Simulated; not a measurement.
# From PBEsol to G0W0: CaHBr (layers cut from the bulk crystal), part 2 of 2

Aim: the quasiparticle gap of CaHBr (layers cut from the bulk crystal), starting from PBEsol.

PBEsol, then G0W0 on it, plane waves, PAW. Known limits of the many-body steps: finite bands, screening cutoff and k mesh; no spin-orbit coupling in G0W0; screening cutoff under 40 eV in some runs; crude mesh.

So far. Step 3 (The PBEsol band structure): Over mesh and path the gap is 4.062 eV, from k = (0.100, 0.000, 0.000) to k = Γ. The least direct gap found is 4.076 eV, at k = Γ. On the 6×6×1 mesh alone the same run gives 4.076 eV, so that mesh misses an edge of PBEsol: 4.076 − 4.062 = +0.014 eV.

In doubt: masses and optical values from hybrid runs of this build are listed as unsure (in some of the runs), which bears on the screening that GW takes from such a start.

**4. The quasiparticle correction**

G0W0 replaces the xc potential by a self-energy built once from the orbitals of the start. Levels are corrected in the window of bands that the input names, at points of the mesh.

This step: G0W0 on PBEsol, plane waves, PAW.

Contents of input.yaml:

```yaml
crystal:
  lattice:
    - [3.7301671325, 0.0, 0.0]
    - [0.0, 3.7301671325, 0.0]
    - [0.0, 0.0, 33.7]
  atoms:
    - { symbol: Br, position: [0.0, 0.5, 0.4221900662] }
    - { symbol: Ca, position: [0.5, 0.0, 0.4620996269] }
    - { symbol: H, position: [0.5, 0.5, 0.5] }
    - { symbol: H, position: [0.0, 0.0, 0.5] }
    - { symbol: Ca, position: [0.0, 0.5, 0.5379003731] }
    - { symbol: Br, position: [0.5, 0.0, 0.5778099338] }
  periodic: [true, true, false]
kpoints:
  mp_grid: { grid: [4, 4, 1] }
hamiltonian:
  xc: pbesol
scf:
  occupations: { method: fixed }
  convergence: { dr2_threshold: 1.0e-10 }
gw:
  n_empty_bands: 557
  ecut_chi: 65.0
  qp_bands: [v2, c2]
  qp_kpoints: band_edges
  screening: { model: contour_deformation }
```

The run is started by

```
$ dft run input.yaml --threads 8 --pin off --max-ram 17510MiB --backend cpu --events-out ev --progress --plain --runs-dir out
```

Numbers of over 12 decimals in the logs are rounded to 6 here.

Log:

```text
[...]
Crystal: 6 atoms, lattice volume = 468.907 Å³
Basis set: ecut = 420 eV, 9161 PW (Γ)
Bands: 24, of which v1, the nominal top of the filled ones, is band 18 counted from 1 (17 counted from 0)
Symmetry: 16 space group operations
[...]
k-points: 6 of 16
[...]
SCF iter   1: F=—  HF=-9099.871302 eV  |F-HF|=—  |Δ(HF+E_count)|=         —  Δρ=2.55e-3  dr2=2.54e-2  ethr=1.77e-3  ⟨swp⟩=10.0  Hψ=949  notcnv=0  defer=25
[...]
SCF iter   9: F=-9099.864812 eV  HF=-9099.864812 eV  |F-HF|=5.82e-11  |Δ(HF+E_count)|=  1.00e-10  Δρ=3.67e-8  dr2=5.91e-12  ethr=1.00e-12  ⟨swp⟩=47.0  Hψ=1614  notcnv=0
SCF 1 converged in 9 iterations: F = -9099.864812 eV  dr2 = 5.91e-12
[...]
G₀W₀ screening: q 1/6
[... further progress lines ...]
SCF converged after 9 iterations
Free energy (F): -9099.864812 eV
[...]
Internal energy: -9099.864812 eV  (E = F + TS)
E sigma→0 (E₀):  -9099.864812 eV
Fermi energy:    -6.772388 eV
[...]
--- Band table (eV; the first three rows and the last of 6) ---
  k-point 0: bands = [... 14 lower, -7.5195, -7.5195, -7.2829, -6.7724, -2.6957, -1.9617 (-1.9617°), -1.3193, -1.1267, ... 2 higher]
  k-point 1: bands = [... 14 lower, -7.5221, -7.4997, -7.1151, -6.9356, -2.0891, -2.0545, -1.4110, -1.2969 (-1.2969°), ... 2 higher]
  k-point 2: bands = [... 14 lower, -7.5011, -7.5011, -7.2657, -7.2657, -2.0769, -2.0769, -0.9791, -0.9791, ... 2 higher]
  k-point 5: bands = [... 14 lower, -8.1643, -8.1643, -7.6908, -7.6908, -2.1701, -2.1701, -0.4701, -0.4701, ... 2 higher]
  ° read free of the cell's end (the report's vacuum.weakly_bound_levels)
--- G₀W₀: contour deformation, 6 samples at zero and on the imaginary axis and 1 off it, 16 q-points, 557 empty bands' worth ---
  eigenvalues of the whole cell's RPA ε∞ on this k-mesh (on a slab, of 1 + 4πα/V) = 1.1748, 1.6940, 1.6940; static W/v taken at q = 0 is 0.695256
  bands read: the sum over 575 bands ends inside a degenerate multiplet in 4 slots, whose members it reads at an even weight; the widest, k=0: bands 575 to 576 (counted from 1) at 1/2 each
  gw.qp_kpoints: band_edges: 6 of 6 stored k-points solved, in 2 passes; an edge of the gap read off the rows below is read off those points alone
    ik  band        ε_KS         Σx   Σc(E_QP)       V_xc       Z   E_QP_lin       E_QP  E_QP is
     0    17     -7.2829   -17.7038     2.1749   -14.1344  0.7929    -8.7078    -8.6774  root
     0    18     -6.7724   -14.4733     1.6078   -11.7062  0.7918    -7.9482    -7.9317  root
     0    19     -2.6957    -6.7029    -3.9997   -12.4579  0.8151    -0.8984    -0.9404  root
     0    20     -1.9617    -5.9443    -3.3708   -10.6071  0.8333    -0.6487    -0.6697  root
     1    17     -7.1151   -18.0617     2.1886   -14.4992  0.7927    -8.5175    -8.4890  root
     1    18     -6.9356   -15.3094     1.8910   -12.1486  0.7901    -8.2270    -8.2053  root
     1    19     -2.0891    -6.9796    -4.1084   -12.9077  0.8097    -0.2185    -0.2694  root
     1    20     -2.0545    -6.6707    -4.0684   -12.5017  0.8127    -0.2452    -0.2919  root
     2    17     -7.2657   -17.1446     2.1591   -13.6273  0.7892    -8.6522    -8.6241  root
     2    18     -7.2657   -17.1446     2.1591   -13.6273  0.7892    -8.6522    -8.6241  root
     2    19     -2.0769    -6.3792    -4.1615   -12.3308  0.8108    -0.2365    -0.2868  root
     2    20     -2.0769    -6.3792    -4.1615   -12.3308  0.8108    -0.2365    -0.2868  root
     3    17     -7.1552   -18.0122     2.1748   -14.4894  0.7912    -8.5307    -8.5032  root
     3    18     -7.1531   -15.4114     2.0403   -12.0618  0.7866    -8.4867    -8.4623  root
     3    19     -1.9495    -7.0370    -4.0310   -12.8286  0.8108    -0.1426    -0.1889  root
     3    20     -1.5890    -6.1781    -4.1872   -12.1517  0.8110     0.2496     0.1974  root
     4    17     -7.4201   -16.9006     2.1989   -13.3502  0.7860    -8.8002    -8.7716  root
     4    18     -7.4201   -16.9006     2.1989   -13.3502  0.7860    -8.8002    -8.7716  root
     4    19     -1.7876    -6.5996    -4.1403   -12.4545  0.8090    -0.0266    -0.0731  root
     4    20     -1.7876    -6.5996    -4.1403   -12.4545  0.8090    -0.0266    -0.0731  root
     5    17     -7.6908   -15.7029     2.3829   -11.9155  0.7790    -9.1269    -9.0952  root
     5    18     -7.6908   -15.7029     2.3829   -11.9155  0.7790    -9.1269    -9.0952  root
     5    19     -2.1701    -6.4856    -3.7702   -11.6858  0.8181    -0.7126    -0.7402  root
     5    20     -2.1701    -6.4856    -3.7702   -11.6858  0.8181    -0.7126    -0.7402  root
```

The job ended after 70 s (8 threads of Arm Neoverse V2, shared host; peak memory 5.9 GiB).

This step gave:

* bands summed: 575
* plane waves in the screening matrix: 609
* q-points in the mesh: 16
* G0W0 gap over the corrected points: 6.991 eV
* k of the valence top: 0, 0, 0
* k of the conduction bottom: 0, 0, 0
* starting gap on the mesh: 4.077 eV
* Z at the valence top: 0.7918
* Z at the conduction bottom: 0.8151
* least direct G0W0 gap over the corrected points: 6.991 eV

Over all 6 irreducible mesh points the G0W0 gap is 6.991 eV, direct, at k = Γ. The PBEsol gap of this run on the mesh is 4.077 eV. The two states that bound the G0W0 gap lie that far apart at the start, so the correction of the gap is 6.991 − 4.077 = +2.914 eV. The start of this run differs from the step before in mesh (6×6×1 and 4×4×1).

Labels follow the order of the start: v1 is the top filled band, c1 the lowest empty one; levels that stay degenerate share a row, the window can cut a multiplet, doubted levels are not marked in this list, bands outside the window were not corrected, and the list may be a part of the corrected levels. The levels before and after the correction (eV, zero at the valence-band top of each column):

```tsv
	conduction bottom	valence top
Kohn-Sham	4.08	0.00
G0W0	6.99	0.00
```

```tsv
	level	occupation	energy (eV)
Kohn-Sham	Γ v2	2	-0.510
Kohn-Sham	Γ v1	2	0.000
Kohn-Sham	Γ c1	0	4.077
Kohn-Sham	Γ c2	0	4.811
G0W0	Γ v2	2	-0.746
G0W0	Γ v1	2	0.000
G0W0	Γ c1	0	6.991
G0W0	Γ c2	0	7.262
```

The parts of the quasiparticle energy for the two states that bound the G0W0 gap, in eV on the run's own scale (QP = start + Σx + Σc − Vxc, with Σc at the quasiparticle energy):

```tsv
edge	k	band	start	Σx	Σc	Vxc	Z	QP
valence top	Γ	18	−6.772	−14.473	1.608	−11.706	0.792	−7.932
conduction bottom	Γ	19	−2.696	−6.703	−4.000	−12.458	0.815	−0.940
```

**5. Spin-orbit coupling**

This run has two-component orbitals with spin-orbit coupling.

This step: DFT, PBEsol with spin-orbit coupling, plane waves, PAW.

input.yaml, the sections that differ from step 4:

```yaml
kpoints:
  mp_grid: { grid: [6, 6, 1] }
  band_path:
    path: [[0, 0, 0], [0.5, 0, 0], [0.5, 0.5, 0], [0, 0.5, 0], [0, 0, 0]]
    npoints: 10
scf:
  occupations: { method: fixed }
  n_extra_bands: 12
magnetization:
  noncollinear: true
  spin_orbit: true
output:
  eigenvalues: true
  forces: true
  stress: true
  write_density: true
  write_potential: true
  elf: true
  volumetric_format: npy
# crystal, hamiltonian: as in step 4
# gw: removed
```

Log:

```text
[...]
non-collinear run that drives no moment, with spin-orbit: no starting moment large enough to seed its density (crystal.atoms[].spin), no starting occupations that ask for one, no magnetisation constraint and no magnetic field, so the semilocal B_xc is pinned to zero
Crystal: 6 atoms, lattice volume = 468.907 Å³
Basis set: ecut = 420 eV, 9161 PW (Γ), exchange–correlation on 50×50×480 points (8 copies of the dense FFT grid, shifted against one another)
Bands: 48, of which v1, the nominal top of the filled ones, is band 36 counted from 1 (35 counted from 0)
Symmetry: 16 space group operations + 16 with time reversal
[...]
k-points: 10 of 36
Projection manifold: j_resolved (fully-relativistic pseudo-atomic orbitals)
[...]
SCF iter   1: F=—  HF=-9101.934413 eV  |F-HF|=—  |Δ(HF+E_count)|=         —  Δρ=2.13e-2  dr2=4.44e0  dr2_m=0.00e0 (ungated)  ethr=3.10e-3  |M|=0.00e0 ∫|m|=0.00e0 μB  |m|>n=0.0e0 m-floor=0.0e0 τ_xc=0.0e0  β_m=0.30  ⟨swp⟩=15.0  Hψ=1740  notcnv=0  defer=88
[...]
spin=Noncollinear: Resta preconditioning applied to the charge; magnetization (m_x, m_y, m_z) channels mix plain (no charge-response kernel on spin).
SCF iter   2: F=—  HF=-9100.888418 eV  |F-HF|=—  |Δ(HF+E_count)|=    1.05e0  Δρ=1.23e-2  dr2=8.72e-1  dr2_m=0.00e0 (ungated)  ethr=3.10e-3  |M|=0.00e0 ∫|m|=0.00e0 μB  |m|>n=0.0e0 m-floor=0.0e0 τ_xc=0.0e0  β_m=0.40  ⟨swp⟩=6.0  Hψ=571  notcnv=0  defer=86
[...]
site 1: m = (+0.0000, +0.0000, +0.0000) μB, |m| = 0.0000 μB  (R = 0.93 Å)
  site 2: m = (+0.0000, +0.0000, +0.0000) μB, |m| = 0.0000 μB  (R = 0.93 Å)
  site 3: m = (+0.0000, +0.0000, +0.0000) μB, |m| = 0.0000 μB  (R = 0.93 Å)
  site 4: m = (+0.0000, +0.0000, +0.0000) μB, |m| = 0.0000 μB  (R = 0.93 Å)
  site 5: m = (+0.0000, +0.0000, +0.0000) μB, |m| = 0.0000 μB  (R = 1.22 Å)
Free energy (F): -9100.647578 eV
[...]
Internal energy: -9100.647578 eV  (E = F + TS)
E sigma→0 (E₀):  -9100.647578 eV
Fermi energy:    -6.771361 eV
[...]
--- Forces (eV/Å), atoms counted from 1 ---
  atom   1  Br     0.00000000     0.00000000    -0.05916427
  atom   2  Ca     0.00000000     0.00000000    -0.04213830
  atom   3  H      0.00000000     0.00000000    -0.00000000
  atom   4  H      0.00000000     0.00000000     0.00000000
  atom   5  Ca     0.00000000     0.00000000     0.04213830
  atom   6  Br     0.00000000     0.00000000     0.05916427
  max |Σ_I F_I| component: 6.94e-18 eV/Å
--- 2D stress c σ (N/m, compression-positive) ---
        1.119789       0.000000       0.000000
        0.000000       1.119789       0.000000
        0.000000       0.000000       0.000000
  P = ½ c Tr σ = 1.1198 N/m
--- Band table (eV; the first three rows and the last of 10) ---
  k-point 0: bands = [... 32 lower, -7.2063, -7.2063, -6.7714, -6.7714, -2.6952, -2.6952, -1.9615 (-1.9615°), -1.9615 (-1.9615°), ... 8 higher]
  k-point 1: bands = [... 32 lower, -7.0886, -7.0886, -6.7904, -6.7904, -2.2901, -2.2901, -1.9221, -1.9221, ... 8 higher]
  k-point 2: bands = [... 32 lower, -7.1268, -7.1268, -7.0856, -7.0856, -2.1443, -2.1443, -1.9396, -1.9396, ... 8 higher]
  k-point 9: bands = [... 32 lower, -7.6888, -7.6888, -7.6888, -7.6888, -2.1704, -2.1704, -2.1704, -2.1704, ... 8 higher]
  ° read free of the cell's end (the report's vacuum.weakly_bound_levels)
[key lines of the parts left out:]
SCF converged after 8 iterations
Magnetization: |M| = 0.0000 μB,  M = (+0.0000, +0.0000, +0.0000) μB
```

The job ended after 27 s (8 threads; peak memory 2.6 GiB; 3.4 min of CPU time).

Numbers from this step:

```yaml
filled_bands: 36
gap: 4.058 eV
valence_top_at: k = (0.100, 0.000, 0.000)
conduction_bottom_at: Γ
least_direct_gap: 4.076 eV
cell_height: 33.70 Å
thickness_between_outer_atoms: 5.244 Å
ionisation_potential_top_face: 6.754 eV
electron_affinity_top_face: 2.695 eV
```

Over mesh and path the gap is 4.058 eV, from k = (0.100, 0.000, 0.000) to k = Γ. The least direct gap found is 4.076 eV, at k = Γ. On the 6×6×1 mesh alone the same run gives 4.076 eV, so that mesh misses an edge of PBEsol+SOC: 4.076 − 4.058 = +0.018 eV. PBEsol+SOC against PBEsol: 4.058 − 4.062 = −0.004 eV, with the same mesh, set of files (read in its fully relativistic form for the spin-orbit run) and cutoff, and both edges at the same k points. The program's warnings for this run: xc potential rough in thin density.

**6. The runs together**

Each gap is the least one over the points named; times are wall times on shared hosts, not benchmarks. A G0W0 time includes the run's own self-consistent start. Rows marked * are further runs, not shown as steps, whose inputs differ from the G0W0 step on the same start in the columns given; solver thresholds can differ too.

```tsv
level	mesh	files, cutoff	bands summed, screening	points	gap (eV)	valence top	conduction bottom	least direct gap (eV)	time
PBEsol	6×6×1	soft_2 PAW, 420 eV	-	mesh and path	4.062	(0.100, 0.000, 0.000)	Γ	4.076	2.8 s
PBEsol+SOC	6×6×1	soft_2 PAW, 420 eV	-	mesh and path	4.058	(0.100, 0.000, 0.000)	Γ	4.076	27 s
G0W0@PBEsol*	4×4×1	soft_2 PAW, 420 eV	109, 19.5 eV	all 6 irreducible mesh points	7.056	Γ	Γ	7.056	6.4 s
G0W0@PBEsol*	4×4×1	soft_2 PAW, 420 eV	277, 39 eV	all 6 irreducible mesh points	6.931	Γ	Γ	6.931	18 s
G0W0@PBEsol	4×4×1	soft_2 PAW, 420 eV	575, 65 eV	all 6 irreducible mesh points	6.991	Γ	Γ	6.991	70 s
G0W0@PBEsol*	4×4×1	soft_2 PAW, 420 eV	1043, 97.5 eV	all 6 irreducible mesh points	7.057	Γ	Γ	7.057	4 min
G0W0@PBEsol*	6×6×1	soft_2 PAW, 420 eV	277, 39 eV	all 10 irreducible mesh points	6.979	Γ	Γ	6.979	46 s
G0W0@PBEsol*	2×2×1	soft_2 PAW, 420 eV	277, 39 eV	all 3 irreducible mesh points	6.465	Γ	Γ	6.465	8 s
```

**7. Results**

```yaml
pbesol_gap_over_mesh_and_path: 4.062 eV, from k = (0.100, 0.000, 0.000) to k = Γ
g0w0_pbesol_gap_over_all_6_irreducible_mesh_points: 6.991 eV, direct, at k = Γ
pbesol_soc_gap_over_mesh_and_path: 4.058 eV
gw_settings: 4×4×1 mesh, 557 empty bands, screening to 65 eV
known_limits: finite bands, screening cutoff and k mesh; no spin-orbit coupling in G0W0; screening cutoff under 40 eV in some runs; crude mesh
```

What this shows: Over all 6 irreducible mesh points the G0W0 gap is 6.991 eV, direct, at k = Γ. The PBEsol gap of this run on the mesh is 4.077 eV. The two states that bound the G0W0 gap lie that far apart at the start, so the correction of the gap is 6.991 − 4.077 = +2.914 eV. The valence state moves by −7.932 − (−6.772) = −1.160 eV and the conduction state by −0.940 − (−2.696) = +1.756 eV, on the run's own scale; with 109 bands the edge states move by −0.723 and +2.257 eV, so the split between the edges depends on the bands and cutoff. Over mesh and path, PBEsol puts the valence top at k = (0.100, 0.000, 0.000), where no G0W0 correction was computed. The G0W0 gap over the whole zone is therefore not known from this run; at its settings it can only be equal to or under the 6.991 eV found, and no correction is carried over from another point. For the start itself the gap is 4.062 eV over mesh and path and 4.077 eV on the mesh of the G0W0 run, in runs that differ in mesh (6×6×1 and 4×4×1). From 109 bands and 19.5 eV to 1043 bands and 97.5 eV the gap moves by 7.057 − 7.056 = +0.001 eV (rung by rung 7.056, 6.931, 6.991, 7.057 eV); bands and screening cutoff rise together, so their parts are not told apart. A line in one over the bands through the two highest rungs gives 7.057 + (7.057 − 6.991) × 575 / (1043 − 575) = 7.138 eV, and through the pair below 6.991 + (6.991 − 6.931) × 277 / (575 − 277) = 7.047 eV. The two differ by 0.091 eV, not under the 0.030 eV asked, so the law does not hold well over these rungs and the limit is not known. With the 6×6×1 mesh in place of the 4×4×1 mesh and all else as in the G0W0@PBEsol row with 277 bands, the gap differs by 6.979 − 6.931 = +0.048 eV, and that of the start by 4.076 − 4.077 = −0.001 eV. With the 2×2×1 mesh in place of the 4×4×1 mesh and all else as in the G0W0@PBEsol row with 277 bands, the gap differs by 6.465 − 6.931 = −0.466 eV, and that of the start by 4.116 − 4.077 = +0.039 eV. G0W0 on other starts in this series, not shown as steps and not all at these settings: 7.635 eV on HSE06 (4×4×1, soft_2 PAW, 277 bands, 39 eV). PBEsol+SOC against PBEsol: 4.058 − 4.062 = −0.004 eV, with the same mesh, set of files (read in its fully relativistic form for the spin-orbit run) and cutoff, and both edges at the same k points. What spin-orbit coupling does to the G0W0 levels was not computed, so no sum with the G0W0 gap is formed. The G0W0 runs are scalar-relativistic. G0W0 is shown with one set of atomic data (soft_2 PAW), so the error from the files is not known here. A screening cutoff under 40 eV is crude: G0W0@PBEsol with 109 bands at 19.5 eV and G0W0@PBEsol with 277 bands at 39 eV. The 2×2×1 mesh is crude for this cell: the images of its supercell lie only 7 Å apart.

[Paths, hosts, dates, memory and timing lines, banners, echoed tables and standing remarks are left out of the program output.]

[Logs are printed without paths, hosts, clocks, repeated set-up lines and the standing remarks that a program may print on its own settings, such as how far it seeks lower states.]

[Runs of the session that timed out or met a known fault of the program may be left out.]

[Cells called generated may have been cut or substituted from an entry of the Crystallography Open Database or the Materials Project.]

[Hosts, paths, dates, database ids (printed as entryN), source tags and the programs' standing remarks are cut or masked in the printed files.]
